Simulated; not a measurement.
# The hydrogen on a lattice site H_S in CaS (Fm-3m) at charge +1, part 2 of 2

Wanted: the geometry of H_S at charge +1 in CaS (Fm-3m), and the states that it brings. We take a cell of 54 host atoms with 1 S taken out and 1 H put in.

Plane-wave PAW DFT, LDA; relaxation and single points of a defect supercell at fixed charge in a uniform background.

So far: Starting point; Geometry, LDA.

## 3. Single point

Level of this step: plane-wave PAW DFT, LDA; single point of a charged defect supercell on the structure relaxed with LDA.

The relaxed structure is kept and the sampling changed to a 2×2×2 shifted mesh. This run also reports how far each state near the gap is spread.

The sampling is now a 2×2×2 shifted mesh.

File qp1.point/input.yaml:

```yaml
crystal:
  checkpoint: "../qp1.relax_smeared.run"
  host: checkpoint
total_charge: 1
basis:
  ecutwfc: 420
  xc_grid: 2
hamiltonian:
  xc: lda
kpoints:
  mp_grid: { grid: [2, 2, 2], shift: [0.5, 0.5, 0.5] }
scf:
  occupations: { method: fermi_dirac, width: 0.01 }
  max_iter: 60
output:
  forces: true
  eigenvalues: true
  charged_corrections:
    epsilon: 5.32
    static_epsilon: 11.01
    defect_position: [0.5, 0.5, 0.5]
  eigenstates: { localisation: true }
  populations: true
  band_densities: [{ bands: [v1, v1] }, { bands: [c1, c1] }]
  write_density: true
  write_potential: true
  volumetric_format: npy
checkpoint:
  write: "../qp1.point.run"
  compress: false
  write_wavefunctions: false
  write_every: 100000
```

Run with:

```sh
> dft run input.yaml --threads 4 --pin off --max-ram 7536MiB --backend cpu --events-out ev --progress --plain --runs-dir out
```

Numbers of over 12 decimals in the logs are rounded to 6 here.

The program printed:

```text
[...]
crystal.checkpoint: the structure is that of <dir>, a `relax` run, at its step 5: its result, under lda at a charge of 1 e; 54 atoms read, 0 with a starting moment; no density is read with it (checkpoint.read); crystal.structure_sha256 for this input is
[...]
Crystal: 54 atoms, lattice volume = 1162.771 Å³
Basis set: ecut = 420 eV, 22659 PW (Γ), exchange–correlation on 160×160×160 points (8 copies of the dense FFT grid, shifted against one another)
Bands: 267, of which v1, the nominal top of the filled ones, is band 213 counted from 1 (212 counted from 0)
Symmetry: 1 space group operations
[...]
k-points: 4 of 8 (time reversal used)
[...]
SCF iter   1: F=—  HF=-70611.730064 eV  |F-HF|=—  |Δ(HF+E_count)|=         —  Δρ=6.12e-3  dr2=5.34e-1  ethr=1.77e-3  ⟨swp⟩=10.5  Hψ=5703  notcnv=0  defer=115
[...]
SCF iter   8: F=-70611.569148 eV  HF=-70611.569148 eV  |F-HF|=1.03e-9  |Δ(HF+E_count)|=   2.44e-8  Δρ=6.27e-7  dr2=4.99e-9  ethr=2.35e-11  ⟨swp⟩=7.0  Hψ=5552  notcnv=0
SCF 1 converged in 8 iterations: F = -70611.569148 eV  dr2 = 4.99e-9
[...]
SCF converged after 8 iterations
Free energy (F): -70611.569148 eV
[...]
Internal energy: -70611.569148 eV  (E = F + TS)
E sigma→0 (E₀):  -70611.569148 eV
Fermi energy:    7.381034 eV
[...]
--- Forces (eV/Å), atoms counted from 1 ---
  atom   1  Ca    -0.00127111     0.00069053     0.00054466
  atom   2  S      0.00217113     0.00348859     0.00432024
  [... 25 atoms left out ...]
  atom  28  H     -0.00111640     0.00080942     0.00073074
  atom  29  Ca    -0.00018830     0.00012343     0.06922799
  [... 3 atoms left out ...]
  atom  33  Ca     0.00067445     0.06937471    -0.00042798
  [... 1 atom left out ...]
  atom  35  Ca    -0.06970800    -0.00003092    -0.00148090
  [... 4 atoms left out ...]
  atom  40  S     -0.00488717     0.00552516     0.00056120
  [... 3 atoms left out ...]
  atom  44  S     -0.00389724     0.00017515     0.00386658
  atom  45  Ca     0.07066776    -0.00020070    -0.00043059
  atom  46  S     -0.00050222     0.00565914     0.00486374
  atom  47  Ca    -0.00022108    -0.07267545     0.00075854
  [... 3 atoms left out ...]
  atom  51  Ca     0.00057763     0.00071491    -0.07258986
  [... 3 atoms left out ...]
  max |Σ_I F_I| component: 1.51e-8 eV/Å
--- Charged-cell corrections in eV (Makov–Payne, q = +1.000 e, ε = 5.320 of the electrons, 11.010 with the ions) ---
[...]
E_corr1          = +0.371722  (monopole, q²α_M/2εL)
  F Makov-Payne    = n/a  (the rows are of the electrons' constant alone; dft place-levels tells what screens the charge)
[...]
--- Band table (eV) ---
[...]
[... further k-points left out ...]
--- Löwdin populations: 54 sites ---
  site symbol       q [e]
     0     Ca      8.4350
     1      S      7.2512
  [... 25 atoms left out ...]
    27      H      1.5818
    28     Ca      8.4466
  [... 3 atoms left out ...]
    32     Ca      8.4466
  [... 1 atom left out ...]
    34     Ca      8.4466
  [... 4 atoms left out ...]
    39      S      7.2527
  [... 3 atoms left out ...]
    43      S      7.2527
    44     Ca      8.4465
    45      S      7.2527
    46     Ca      8.4464
  [... 3 atoms left out ...]
    50     Ca      8.4464
  [... 3 atoms left out ...]
  spilling = 0.018833 (of n_electrons = 426.000000)
--- Band densities, each state counted as filled ---
  window                                       electrons  max residual (eV)  cut levels
  bands: [v1, v1]                               2.000000             2.2e-9           1
  bands: [c1, c1]                               2.000000             2.3e-4           0
```

The job ended after 1.8 min (4 threads of Arm Neoverse V1, shared host; peak memory 5.1 GiB; 7 min of CPU time).

Under LDA at a 2×2×2 shifted mesh the largest force component on this structure is 0.07 eV/Å.

From eigenstates.tsv, first k-point; energies on the run's zero. The participation number counts the atoms that a state is spread over, of 54; bands count from 0.

| spin | band | energy (eV) | occupation | participation | largest share on | share |
| --- | --- | --- | --- | --- | --- | --- |
| both | 207 | 5.615 | 2.00 | 25.4 | S20 | 0.07 |
| both | 208 | 5.615 | 2.00 | 25.4 | S4 | 0.09 |
| both | 209 | 5.632 | 2.00 | 28.9 | S4 | 0.05 |
| both | 210 | 5.972 | 2.00 | 32.8 | S2 | 0.04 |
| both | 211 | 6.168 | 2.00 | 30.4 | S8 | 0.05 |
| both | 212 | 6.168 | 2.00 | 30.4 | S20 | 0.05 |
| both | 213 | 8.767 | 0.00 | 49.5 | Ca1 | 0.03 |
| both | 214 | 8.782 | 0.00 | 50.1 | Ca1 | 0.03 |
| both | 215 | 8.782 | 0.00 | 50.1 | Ca1 | 0.03 |
| both | 216 | 9.096 | 0.00 | 48.5 | Ca27 | 0.03 |
| both | 217 | 9.126 | 0.00 | 49.1 | Ca39 | 0.03 |

Under LDA at the first k-point of a 2×2×2 shifted mesh, the highest filled state is spread over 30 of 54 atoms, and the lowest empty one, 2.60 eV above it, is spread over 49 of 54 atoms.

Valence electrons by atom (Löwdin), nearest atoms first, with the excess over far atoms of the same element, which can also hold differences between inequivalent host sites (the log counts sites from 0):

| atom | distance from the centre (Å) | electrons | excess |
| --- | --- | --- | --- |
| H28 | 0.01 | 1.582 | - |
| Ca45 | 2.84 | 8.446 | 0.009 |
| Ca47 | 2.84 | 8.446 | 0.009 |
| Ca51 | 2.84 | 8.446 | 0.009 |
| Ca29 | 2.84 | 8.447 | 0.009 |
| Ca35 | 2.85 | 8.447 | 0.009 |
| Ca33 | 2.85 | 8.447 | 0.009 |
| S40 | 3.89 | 7.253 | 0.003 |

Smooth density of the highest filled band in the ac plane at fractional y = 0.500, through the centre, with atoms of S and H within 0.45 Å of it.

Ten even steps from '0' (-0.07 × 1e-2 Å⁻³) to '9' (1.86 × 1e-2 Å⁻³), each cell a mean:
```
000000000000011000000001111000000
001211000000123210000002354200000
001342110000147720000001499510000
001220111000125501210000255012100
000111232100001104741000011168520
000001343100000014652100000268631
000000111110000001221100000013321
000000000000000000010000000000110
001110000000000000000001111000000
012442000000000000000001343100000
012685100000000000000001377410000
001231011000000000000000133001000
000001464100000000000000001156310
000002575210000000000000000267420
000000122110000000000000000012210
000000000000000000000000000000100
011110000000111100000001110000000
023542000000134310000001222100000
014995110000137731000001244211000
012550121000024401210000122012100
000111685200001114752000011123210
000002686310000013652100000123210
000000233210000001121000000011100
000000011100000000000000000000000
```
Columns run along a (11.8 Å), rows up along c (11.8 Å). Atoms in or near the plane, at fractional coordinates: S at (0.17, 0.17), S at (0.17, 0.50), S at (0.17, 0.83), S at (0.50, 0.17), H at (0.50, 0.50), S at (0.50, 0.83), S at (0.83, 0.17), S at (0.83, 0.50), S at (0.83, 0.83).

Smooth density of the lowest empty band in the ac plane at fractional y = 0.500, through the centre, with atoms of S and H within 0.45 Å of it.

Ten steps, logarithmic in the rise over the least value, from '0' (0.08 × 1e-3 Å⁻³) to '9' (3.03 × 1e-3 Å⁻³), each cell a mean:
```
888888888888888999999988877888999
888887778888778888999988777788999
888887777787777788888887777888888
877775777777778757877887777578888
877777677778877875677788888757777
888777777788888777667788888877778
888877777778888888877788888777778
888877888777888888998888888888888
887777888887767789999988777788999
987777788887655678999998777778999
988778877888753246889998766788899
998875777888875304678888776578899
999887567889987640257888778767889
999887767789998865346788877877789
999887777789999987656778888777788
899888788788999988777778888777788
888877888888888888888877777778888
877777788888777777888887777777888
877767888888776677778887777777788
877875787788777647877777777577778
888887677778878886777777777777778
898888777788888888777788777778888
999887777788999998888888887778888
899988888888999999998888888888888
```
Columns run along a (11.8 Å), rows up along c (11.8 Å). Atoms in or near the plane, at fractional coordinates: S at (0.17, 0.17), S at (0.17, 0.50), S at (0.17, 0.83), S at (0.50, 0.17), H at (0.50, 0.50), S at (0.50, 0.83), S at (0.83, 0.17), S at (0.83, 0.50), S at (0.83, 0.83).

Electrostatic potential energy in the ac plane at fractional y = 0.500, through the centre, with atoms of S and H within 0.45 Å of it. With pseudopotentials it is smooth inside the atoms' cores, unlike the true potential.

Ten even steps from '0' (-30 eV) to '9' (10 eV), each cell a mean:
```
999999999999999999999999999999999
999888999999998889999999987899999
998411489999984115899999830148999
998401038999983010389999830203899
999830005999997200069999983000699
999985336999999853369999998634799
999999999999999999999999999999999
999999999999999999999999999999999
999999999999999999999999999999999
999878999999999999999999987899999
998401489999999889999999730158999
998402028999999605999999830203899
999830005999999954899999972000699
999986336999999999999999998534799
999999999999999999999999999999999
999999999999999999999999999999999
999999999999999999999999999999999
999878999999998789999999977899999
998301489999983014899999730148999
998302038999984020289999830203899
999830006999998300069999973000699
999986347999999864479999998644799
999999999999999999999999999999999
999999999999999999999999999999999
```
Columns run along a (11.8 Å; values clipped at the 3rd and 97th percentile), rows up along c (11.8 Å). Atoms in or near the plane, at fractional coordinates: S at (0.17, 0.17), S at (0.17, 0.50), S at (0.17, 0.83), S at (0.50, 0.17), H at (0.50, 0.50), S at (0.50, 0.83), S at (0.83, 0.17), S at (0.83, 0.50), S at (0.83, 0.83).

From the caveats of place-levels on the LDA run of this state at a 2×2×2 shifted mesh, each cut to its opening words:

- charge +1: it parts from the run at its places by a charge that spreads by about 4.5 Å along one vector (1.7 Å or more is wide), by its potential at epsilon 5.32, taken [...]
- charge +1: its alignment with the host at atomic sites is doubtful: the cell is too small to show whether the defect's potential has decayed: take a larger one

## 4. Summary of results

- charge: +1
- total moment: none, the run has no spin polarisation
- energy gained in the first finished relaxation of this state as set up: 0.59 eV, from the randomly displaced start
- largest displacement from the ideal sites: 0.06 Å
- neighbours of H28: Ca 2.84, Ca 2.84, Ca 2.84, Ca 2.84, Ca 2.85, Ca 2.85 Å
- move of H28 off its site: 0.00 Å
- highest filled state at the first k-point: spread over 30 of 54 atoms
- lowest empty state at the first k-point: 2.60 eV above it, spread over 49 of 54 atoms

In words: At charge +1 the cell relaxes by 0.59 eV from its start (a figure that depends in part on that start) in its first finished relaxation; after the last one (LDA) atoms stand up to 0.06 Å from the ideal sites; at the first k-point the highest filled state is spread over 30 of 54 atoms and the lowest empty one lies 2.60 eV above it. place-levels (LDA) holds charge +1 at 0 μB. The energy fell by 0.594 eV from the randomly displaced start; against the sites as typed, Ca47 ends farthest off, by 0.06 Å, once the mean shift is taken out. Against a neutral run at the same places, place-levels reads the difference in charge as wide (4.54 Å where it is widest against the cell, wide from 1.67 Å); the carrier so read can be that of either run. Limits: LDA makes the gap too small and tends to spread out bound carriers.

[Logs are printed without paths, hosts, clocks, repeated set-up lines and the standing remarks that a program may print on its own settings, such as how far it seeks lower states.]

[Hosts, paths, dates, database ids (printed as entryN), source tags and the programs' standing remarks are cut or masked in the printed files.]

[A defect's name tells the site on which it was built; relaxed atoms can leave that site.]

[For some hosts the program warned that the k-mesh of the response run may be too coarse for force constants and the static dielectric constant; such warnings are not shown here.]
